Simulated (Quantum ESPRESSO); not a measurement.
**P K-edge XANES of ErP (Fm-3m)**

Aim: the near-edge shape at the P K edge of ErP (Fm-3m), and what the core hole does to it.

Method: X-ray absorption near-edge structure, plane-wave PAW PBEsol, one-electron final states by a Lanczos continued fraction, without spin-orbit coupling, in Quantum ESPRESSO 7.5.

Report form: the programs' logs are mostly left out.

## (1) The structure

The structure is cubic, space group Fm-3m (No. 225). Conventional cell: a = 5.602 Å, b = 5.602 Å, c = 5.602 Å, α = 90.00°, β = 90.00°, γ = 90.00°. Er has 6 P at 2.80 Å nearest. Nearest to P lie 6 Er at 2.80 Å. Farther neighbours are not listed.

Coordinates:

```cif
data_structure
_symmetry_space_group_name_H-M 'P 1'
_symmetry_Int_Tables_number 1
_cell_length_a 3.9613
_cell_length_b 3.9613
_cell_length_c 3.9613
_cell_angle_alpha 60.000
_cell_angle_beta 60.000
_cell_angle_gamma 60.000
_cell_volume 43.95
loop_
_atom_site_label
_atom_site_type_symbol
_atom_site_fract_x
_atom_site_fract_y
_atom_site_fract_z
_atom_site_occupancy
Er1 Er 0.00000 0.00000 0.00000 1
P2 P 0.50000 0.50000 0.50000 1
```

## (2) Ground state of the crystal

A plain self-consistent run shows whether there is a gap, which decides the set-up of the core-hole run.

The PAW data sets are made with ld1.x, with reconstruction data.

The input, scf.in:

```
&control
   calculation='scf', prefix='x', pseudo_dir='../pp', outdir='tmp', tprnfor=.true.
/
&system
   ibrav=0, nat=2, ntyp=2, nbnd=12
   ecutwfc=40, ecutrho=300
   occupations='smearing', smearing='mv', degauss=0.015
/
&electrons
   conv_thr=2.0e-08, electron_maxstep=120
   mixing_beta=0.5
/
ATOMIC_SPECIES
Er 1.0 Er.pbesol-spdn-kjpaw.UPF
P3 1.0 P.pbesol-nl-kjpaw.UPF
CELL_PARAMETERS angstrom
  0.00000000 2.80102992 2.80102992
  2.80102992 0.00000000 2.80102992
  2.80102992 2.80102992 0.00000000
ATOMIC_POSITIONS crystal
Er   0.00000000 0.00000000 0.00000000
P3   0.50000000 0.50000000 0.50000000
K_POINTS automatic
8 8 8 0 0 0
```

Run with:

```
$ OMP_NUM_THREADS=1 mpirun --oversubscribe --bind-to none -np 4 pw.x -nk 4 -in scf.in > scf.out
```

Run time: 4 s. Hardware: 4 MPI ranks of Arm Neoverse V1, shared host; peak memory 0.08 GiB.

Absorbing atoms carry a label of their own (element plus a letter or digit), as the spectrum program needs them as separate species.

The mesh shows no gap, so the system is treated as a metal and the core electron is put at the Fermi level (neutral cell).

## (3) Spectrum without a core hole, P atom 2

This cheap baseline ignores the attraction of the hole: it shows the absorber's empty states as they are in the ground state.

The absorber has 6 Er at 2.80 Å (octahedral, site symmetry m-3m).

The input, xspectra.in:

```
&input_xspectra
   calculation='xanes_dipole', edge='K'
   prefix='x', outdir='tmp', xiabs=2, xe0=9.6717
   xonly_plot=.false., x_save_file='xanes.sav'
   xniter=3000, xcheck_conv=20, xerror=0.005
   xcoordcrys=.false., xepsilon(1)=1, xepsilon(2)=0, xepsilon(3)=0
/
&plot
   xnepoint=413, xemin=-10, xemax=45, terminator=.true., cut_occ_states=.true.
   xgamma=0.4
/
&pseudos
   filecore='../P.wfc'
/
&cut_occ
   cut_desmooth=0.1, cut_stepl=0.05, cut_stepu=0.05, cut_ierror=1e-5
/
9 9 9 0 0 0
```

Run with:

```
$ OMP_NUM_THREADS=1 mpirun --oversubscribe --bind-to none -np 4 xspectra.x -nk 4 -in xspectra.in > xspectra.out
```

Run time: 26 s. Hardware: 4 MPI ranks; peak memory 0.09 GiB; 1.8 min of CPU time.

The P K spectrum, P atom 2, no core hole (energy from the energy zero of the input (xe0, at the border of filled and empty states); intensity scaled to a mean of 1 over the first 20 eV; the points at xe0, where the cut of filled states can leave a spike, are interpolated):

```
E (eV)  intensity
  -2.0       0.04
  -1.4       0.05
  -0.8       0.07
  -0.2       0.15
   0.4       0.26
   1.0       0.34
   1.6       0.42
   2.2       0.48
   2.8       0.60
   3.4       0.59
   4.0       0.77
   4.6       0.91
   5.2       1.10
   5.8       1.14
   6.4       1.03
   7.0       0.95
   7.6       0.83
   8.2       0.93
   8.8       1.03
   9.4       2.11
  10.0       2.49
  10.6       2.08
  11.2       1.74
  11.8       1.35
  12.4       1.03
  13.0       0.88
  13.6       1.05
  14.2       1.26
  14.8       0.96
  15.4       0.75
  16.0       0.71
  16.6       0.84
  17.2       0.73
  17.8       0.81
  18.4       1.05
  19.0       0.96
  19.6       0.94
  20.2       0.92
  20.8       0.82
  21.4       0.64
  22.0       0.62
  22.6       0.76
  23.2       0.82
  23.8       0.80
  24.4       0.74
  25.0       0.86
  25.6       0.79
  26.2       0.74
  26.8       1.08
  27.4       1.41
  28.0       1.55
  28.6       1.62
  29.2       1.77
  29.8       1.65
  30.4       1.31
  31.0       1.07
  31.6       0.95
```

Main maxima below 24 eV (height): 5.6 eV (1.16), 9.9 eV (2.50), 14.3 eV (1.28), 16.7 eV (0.84), 18.3 eV (1.06) and 23.5 eV (0.86). A K edge sees empty p states on the absorber.

## (4) Another broadening

The final state's lifetime shortens with energy, so measured features broaden above the edge; the saved Lanczos coefficients are redrawn with a width that grows.

The input, xspectra_plot.in:

```
&input_xspectra
   calculation='xanes_dipole', edge='K'
   prefix='x', outdir='tmp', xiabs=2, xe0=9.6717
   xonly_plot=.true., x_save_file='xanes.sav'
   xniter=3000, xcheck_conv=20, xerror=0.005
   xcoordcrys=.false., xepsilon(1)=1, xepsilon(2)=0, xepsilon(3)=0
/
&plot
   xnepoint=413, xemin=-10, xemax=45, terminator=.true., cut_occ_states=.true.
   gamma_mode='variable', gamma_energy(1)=4, gamma_energy(2)=25, gamma_value(1)=0.3, gamma_value(2)=2.5
/
&pseudos
   filecore='../P.wfc'
/
&cut_occ
   cut_desmooth=0.1, cut_stepl=0.05, cut_stepu=0.05, cut_ierror=1e-5
/
9 9 9 0 0 0
```

Run with:

```
$ OMP_NUM_THREADS=1 xspectra.x -in xspectra_plot.in > xspectra_plot.out
```

The job ended after 6.8 s (1 MPI rank; peak memory 0.08 GiB).

With a Lorentzian half width 0.3 eV up to 4 eV, rising linearly to 2.5 eV at 25 eV, the maxima are 2.8 eV (0.65), 5.6 eV (1.17) and 10.0 eV (1.95).

## (5) Reference energy of the supercell

The photon energy needs a difference of total energies, so the cell and mesh of the coming hole run are first run without a hole.

The input, scf.in:

```
&control
   calculation='scf', prefix='x', pseudo_dir='../pp', outdir='tmp', tprnfor=.true.
/
&system
   ibrav=0, nat=8, ntyp=2, nbnd=39
   ecutwfc=40, ecutrho=300
   occupations='smearing', smearing='mv', degauss=0.015
/
&electrons
   conv_thr=8.0e-08, electron_maxstep=120
   mixing_beta=0.5
/
ATOMIC_SPECIES
Er 1.0 Er.pbesol-spdn-kjpaw.UPF
P 1.0 P.pbesol-nl-kjpaw.UPF
CELL_PARAMETERS angstrom
  0.00000000 0.00000000 5.60205984
  5.60205984 0.00000000 0.00000000
  0.00000000 5.60205984 0.00000000
ATOMIC_POSITIONS crystal
Er   0.00000000 0.00000000 0.00000000
Er   0.00000000 0.50000000 0.50000000
Er   0.50000000 0.50000000 0.00000000
Er   0.50000000 0.00000000 0.50000000
P    0.50000000 0.50000000 0.50000000
P    0.50000000 0.00000000 0.00000000
P    0.00000000 0.00000000 0.50000000
P    0.00000000 0.50000000 0.00000000
K_POINTS automatic
5 5 5 0 0 0
```

Run with:

```
$ OMP_NUM_THREADS=1 mpirun --oversubscribe --bind-to none -np 4 pw.x -nk 4 -in scf.in > scf.out
```

The job ended after 23 s (4 MPI ranks; peak memory 0.2 GiB; 90 s of CPU time).

Reference energy: -1461124.486 eV with the cores included.

## (6) The atom with a core hole

The frozen core must hold the hole, so the absorber gets a data set of its own.

The input, P.pbesol-nl-kjpaw-1sch.ld1.in:

```
&input
   title='P', zed=15., rel=1, iswitch=3, dft='PBESOL',
   config='1s1 2s2 2p6 3s2 3p4 3d-1'
/
&inputp
   file_pseudopw='P.pbesol-nl-kjpaw-1sch.UPF', author='',
   lpaw=.true.,
   pseudotype=3,
   lloc=2,
   which_augfun='PSQ',
   rmatch_augfun_nc=.true.,
   nlcc=.true.,
   new_core_ps=.true.,
   rcore=1.5,
   tm=.true.,
   zval=6,
   lgipaw_reconstruction=.true., use_paw_as_gipaw=.true.
/
5
3S  1  0  2.00  0.00  1.50  1.80  0.0
3S  1  0  0.00  6.00  1.50  1.80  0.0
3P  2  1  4.00  0.00  1.50  1.80  0.0
3P  2  1  0.00  3.00  1.50  1.80  0.0
3D  3  2  0.00  1.50  1.70  1.70  0.0
```

Run with:

```
$ ld1.x < P.pbesol-nl-kjpaw-1sch.ld1.in > P.pbesol-nl-kjpaw-1sch.ld1.out
```

Wall time 0.74 s (1 MPI rank); peak memory 0.12 GiB.

Removing the core electron and adding it to the valence shell costs the free atom 2150.4 eV.

## (7) Supercell with XCH, P atom 2

The holes are 5.6 Å apart. The excited electron is kept in the cell, where it fills the lowest empty states and screens the hole.

scf.in: that of step 5 with these lines changed.

```diff
@@ -4,3 +4,3 @@
 &system
-   ibrav=0, nat=8, ntyp=2, nbnd=39
+   ibrav=0, nat=8, ntyp=3, nbnd=40
    ecutwfc=40, ecutrho=300
@@ -14,2 +14,3 @@
 Er 1.0 Er.pbesol-spdn-kjpaw.UPF
+P0 1.0 P.pbesol-nl-kjpaw-1sch.UPF
 P 1.0 P.pbesol-nl-kjpaw.UPF
@@ -24,3 +25,3 @@
 Er   0.50000000 0.00000000 0.50000000
-P    0.50000000 0.50000000 0.50000000
+P0   0.50000000 0.50000000 0.50000000
 P    0.50000000 0.00000000 0.00000000
```

Run with:

```
$ OMP_NUM_THREADS=1 mpirun --oversubscribe --bind-to none -np 4 pw.x -nk 4 -in scf.in > scf.out
```

It took 21 s on 4 MPI ranks; peak memory 0.21 GiB.

Energy with the hole: -1458974.009 eV, cores included.

## (8) Spectrum with XCH, P atom 2

The Lanczos recursion gives the spectrum without computing empty bands; each polarisation needs a run of its own on the full k mesh. xe0 is set between filled and empty states, and states below it are cut, here at the Fermi level, which holds the excited electron. The file of filecore holds the core orbital, taken from the hole-free data set.

xspectra.in: that of step 3 with these lines changed.

```diff
@@ -2,3 +2,3 @@
    calculation='xanes_dipole', edge='K'
-   prefix='x', outdir='tmp', xiabs=2, xe0=9.6717
+   prefix='x', outdir='tmp', xiabs=2, xe0=10.6183
    xonly_plot=.false., x_save_file='xanes.sav'
@@ -17,2 +17,2 @@
 /
-9 9 9 0 0 0
+5 5 5 0 0 0
```

Run with:

```
$ OMP_NUM_THREADS=1 mpirun --oversubscribe --bind-to none -np 4 xspectra.x -nk 4 -in xspectra.in > xspectra.out
```

Elapsed: 57 s, on 4 MPI ranks; peak memory 0.17 GiB.

The P K spectrum, P atom 2, excited-electron core hole (neutral cell) (energy from the energy zero of the input (xe0, at the border of filled and empty states); intensity scaled to a mean of 1 over the first 20 eV; the points at xe0, where the cut of filled states can leave a spike, are interpolated):

```
E (eV)  intensity
  -2.0       0.05
  -1.4       0.07
  -0.8       0.10
  -0.2       0.21
   0.4       0.32
   1.0       0.47
   1.6       0.64
   2.2       0.54
   2.8       0.85
   3.4       1.42
   4.0       1.51
   4.6       0.96
   5.2       1.06
   5.8       1.87
   6.4       1.50
   7.0       1.56
   7.6       1.57
   8.2       1.62
   8.8       1.74
   9.4       1.56
  10.0       1.22
  10.6       0.91
  11.2       0.69
  11.8       0.61
  12.4       0.85
  13.0       0.99
  13.6       0.81
  14.2       0.73
  14.8       0.96
  15.4       0.83
  16.0       0.60
  16.6       0.70
  17.2       0.93
  17.8       0.96
  18.4       0.85
  19.0       0.63
  19.6       0.72
  20.2       0.71
  20.8       0.75
  21.4       0.96
  22.0       0.91
  22.6       0.88
  23.2       0.94
  23.8       0.88
  24.4       0.84
  25.0       0.94
  25.6       1.24
  26.2       1.37
  26.8       1.60
  27.4       1.81
  28.0       1.57
  28.6       1.02
  29.2       0.82
  29.8       0.71
  30.4       0.74
  31.0       0.76
  31.6       0.81
```

Main maxima below 24 eV (height): 1.3 eV (0.72), 3.8 eV (1.62), 6.0 eV (2.10), 7.2 eV (1.71), 8.8 eV (1.74), 12.8 eV (1.01) and 15.0 eV (0.98). 

The total-energy difference is 2150.48 eV. One term is added: -15.96 eV, since the hole is spin-paired here and a spin-polarised one costs that much less in the free atom (computed apart). The photon energy is then 2134.52 eV. The functional leaves an error in such absolute values: in the free atom PBEsol prices this hole 4.1 eV below PBE (computed apart), and PBE is itself good to a few eV.

## (9) Another broadening

xspectra_plot.in: that of step 4 with these lines changed.

```diff
@@ -2,3 +2,3 @@
    calculation='xanes_dipole', edge='K'
-   prefix='x', outdir='tmp', xiabs=2, xe0=9.6717
+   prefix='x', outdir='tmp', xiabs=2, xe0=10.6183
    xonly_plot=.true., x_save_file='xanes.sav'
@@ -17,2 +17,2 @@
 /
-9 9 9 0 0 0
+5 5 5 0 0 0
```

Run with:

```
$ OMP_NUM_THREADS=1 xspectra.x -in xspectra_plot.in > xspectra_plot.out
```

Run time: 1.9 s. Hardware: 1 MPI rank; peak memory 0.05 GiB.

With a Lorentzian half width 0.3 eV up to 4 eV, rising linearly to 2.5 eV at 25 eV, the maxima are 1.3 eV (0.85), 3.8 eV (1.78), 6.0 eV (1.87), 8.4 eV (1.55) and 12.8 eV (0.87).

## (10) Spectrum with XCH, other settings, P atom 2

A test of how far the spectrum depends on this setting.

Changed against the first core-hole run: reconstruction radius r_paw to 5 bohr.

xspectra.in: that of step 8 with these lines changed.

```diff
@@ -12,3 +12,3 @@
 &pseudos
-   filecore='../P.wfc'
+   filecore='../P.wfc', r_paw(1)=5
 /
@@ -17,2 +17,2 @@
 /
-5 5 5 0 0 0
+4 4 4 0 0 0
```

Run with:

```
$ OMP_NUM_THREADS=1 mpirun --oversubscribe --bind-to none -np 4 xspectra.x -nk 4 -in xspectra.in > xspectra.out
```

Run time: 25 s. Hardware: 4 MPI ranks; peak memory 0.17 GiB.

A radius that reaches the neighbours lies outside the range of the PAW reconstruction, so the change is an artefact.

This run also has another mesh (4×4×4 against 5×5×5), so part of the 37 % r.m.s. difference comes from the mesh. The highest intensity below 16 eV goes from 6.0 eV (2.10) to 7.2 eV (2.28).

```
E (eV)  first run  this run
  -2.0       0.05      0.06
  -0.5       0.14      0.20
   1.0       0.47      0.43
   2.5       0.67      0.70
   4.0       1.51      2.08
   5.5       1.36      0.84
   7.0       1.56      2.00
   8.5       1.71      1.28
  10.0       1.22      0.85
  11.5       0.63      0.49
  13.0       0.99      1.10
  14.5       0.82      0.87
  16.0       0.60      0.77
  17.5       0.96      1.01
  19.0       0.63      0.97
  20.5       0.69      1.15
  22.0       0.91      1.63
  23.5       0.88      1.45
  25.0       0.94      1.61
  26.5       1.49      3.14
  28.0       1.57      4.30
  29.5       0.78      1.93
  31.0       0.76      1.51
```

## (11) Supercell with FCH, P atom 2

The holes are 5.6 Å apart. The excited electron is left out and a uniform background balances the charge.

Changed against the first core-hole run: core hole to FCH.

scf.in: that of step 7 with these lines changed.

```diff
@@ -4,5 +4,6 @@
 &system
-   ibrav=0, nat=8, ntyp=3, nbnd=40
+   ibrav=0, nat=8, ntyp=3, nbnd=39
    ecutwfc=40, ecutrho=300
    occupations='smearing', smearing='mv', degauss=0.015
+   tot_charge=1
 /
```

Run with:

```
$ OMP_NUM_THREADS=1 mpirun --oversubscribe --bind-to none -np 4 pw.x -nk 4 -in scf.in > scf.out
```

Elapsed: 23 s, on 4 MPI ranks; peak memory 0.21 GiB; 91 s of CPU time.

Energy with the hole: -1458984.367 eV, cores included.

## (12) Spectrum with FCH, P atom 2

Changed against the first core-hole run: core hole to FCH.

xspectra.in: that of step 10 with these lines changed.

```diff
@@ -2,3 +2,3 @@
    calculation='xanes_dipole', edge='K'
-   prefix='x', outdir='tmp', xiabs=2, xe0=10.6183
+   prefix='x', outdir='tmp', xiabs=2, xe0=9.7743
    xonly_plot=.false., x_save_file='xanes.sav'
@@ -12,3 +12,3 @@
 &pseudos
-   filecore='../P.wfc', r_paw(1)=5
+   filecore='../P.wfc'
 /
@@ -17,2 +17,2 @@
 /
-4 4 4 0 0 0
+5 5 5 0 0 0
```

Run with:

```
$ OMP_NUM_THREADS=1 mpirun --oversubscribe --bind-to none -np 4 xspectra.x -nk 4 -in xspectra.in > xspectra.out
```

The job ended after 57 s (4 MPI ranks; peak memory 0.17 GiB).

```
E (eV)  first run  this run
  -2.0       0.05      0.04
  -1.0       0.08      0.06
   0.0       0.25      0.14
   1.0       0.47      0.34
   2.0       0.50      0.54
   3.0       1.04      0.53
   4.0       1.51      1.18
   5.0       0.96      1.44
   6.0       2.09      1.01
   7.0       1.56      2.08
   8.0       1.57      1.70
   9.0       1.71      1.58
  10.0       1.22      1.71
  11.0       0.75      1.19
  12.0       0.66      0.75
  13.0       0.99      0.70
  14.0       0.73      1.00
  15.0       0.97      0.74
  16.0       0.60      0.97
  17.0       0.87      0.62
  18.0       0.95      0.91
  19.0       0.63      0.97
  20.0       0.75      0.64
  21.0       0.84      0.76
  22.0       0.91      0.89
  23.0       0.96      0.92
  24.0       0.86      0.99
  25.0       0.94      0.88
  26.0       1.33      1.01
  27.0       1.63      1.37
  28.0       1.57      1.67
  29.0       0.86      1.54
  30.0       0.70      0.87
  31.0       0.76      0.72
  32.0       0.73      0.78
```

Against the first run the r.m.s. difference is 31 %. A shift of +1.0 eV leaves 5 %. The highest intensity below 16 eV goes from 6.0 eV (2.10) to 7.0 eV (2.15).

The photon energy of the zero moves by -0.58 eV.

## (13) The atom with a core hole

The transition-state run needs a data set with half a core electron removed.

The input, P.pbesol-nl-kjpaw-1shch.ld1.in:

```
&input
   title='P', zed=15., rel=1, iswitch=3, dft='PBESOL',
   config='1s1.5 2s2 2p6 3s2 3p3.5 3d-1'
/
&inputp
   file_pseudopw='P.pbesol-nl-kjpaw-1shch.UPF', author='',
   lpaw=.true.,
   pseudotype=3,
   lloc=2,
   which_augfun='PSQ',
   rmatch_augfun_nc=.true.,
   nlcc=.true.,
   new_core_ps=.true.,
   rcore=1.5,
   tm=.true.,
   zval=5.5,
   lgipaw_reconstruction=.true., use_paw_as_gipaw=.true.
/
5
3S  1  0  2.00  0.00  1.50  1.80  0.0
3S  1  0  0.00  6.00  1.50  1.80  0.0
3P  2  1  3.50  0.00  1.50  1.80  0.0
3P  2  1  0.00  3.00  1.50  1.80  0.0
3D  3  2  0.00  1.50  1.70  1.70  0.0
```

Run with:

```
$ ld1.x < P.pbesol-nl-kjpaw-1shch.ld1.in > P.pbesol-nl-kjpaw-1shch.ld1.out
```

Elapsed: 0.7 s, on 1 MPI rank; peak memory 0.12 GiB.

## (14) Supercell with HCH, P atom 2

The holes are 5.6 Å apart. Half a hole is Slater's transition state, a compromise that weakens the attraction.

Changed against the first core-hole run: core hole from full to half.

scf.in: that of step 11 with these lines changed.

```diff
@@ -7,3 +7,3 @@
    occupations='smearing', smearing='mv', degauss=0.015
-   tot_charge=1
+   tot_charge=0.5
 /
@@ -15,3 +15,3 @@
 Er 1.0 Er.pbesol-spdn-kjpaw.UPF
-P0 1.0 P.pbesol-nl-kjpaw-1sch.UPF
+P0 1.0 P.pbesol-nl-kjpaw-1shch.UPF
 P 1.0 P.pbesol-nl-kjpaw.UPF
```

Run with:

```
$ OMP_NUM_THREADS=1 mpirun --oversubscribe --bind-to none -np 4 pw.x -nk 4 -in scf.in > scf.out
```

Run time: 23 s. Hardware: 4 MPI ranks; peak memory 0.21 GiB.

Energy with the hole: -1460073.640 eV, cores included.

## (15) Spectrum with HCH, P atom 2

Changed against the first core-hole run: core hole from full to half.

xspectra.in: that of step 12 with these lines changed.

```diff
@@ -2,3 +2,3 @@
    calculation='xanes_dipole', edge='K'
-   prefix='x', outdir='tmp', xiabs=2, xe0=9.7743
+   prefix='x', outdir='tmp', xiabs=2, xe0=9.7096
    xonly_plot=.false., x_save_file='xanes.sav'
```

Run with:

```
$ OMP_NUM_THREADS=1 mpirun --oversubscribe --bind-to none -np 4 xspectra.x -nk 4 -in xspectra.in > xspectra.out
```

It took 58 s on 4 MPI ranks; peak memory 0.17 GiB; 3.9 min of CPU time.

[end of part 1 of 2]

[Logs are printed without paths, hosts, clocks, repeated set-up lines and the standing remarks that a program may print on its own settings, such as how far it seeks lower states.]

[Hosts, paths, dates, database ids (printed as entryN), source tags and the programs' standing remarks are cut or masked in the printed files.]

[Lists of maxima count a maximum above −3 eV only where it reaches 4 % of the highest in the window and stands out from its surroundings by 2 % of it (1.5 % where it reaches 55 %); shoulders and weaker maxima are passed over, and of the rest the first, up to two pre-edge ones and the few strongest are named.]
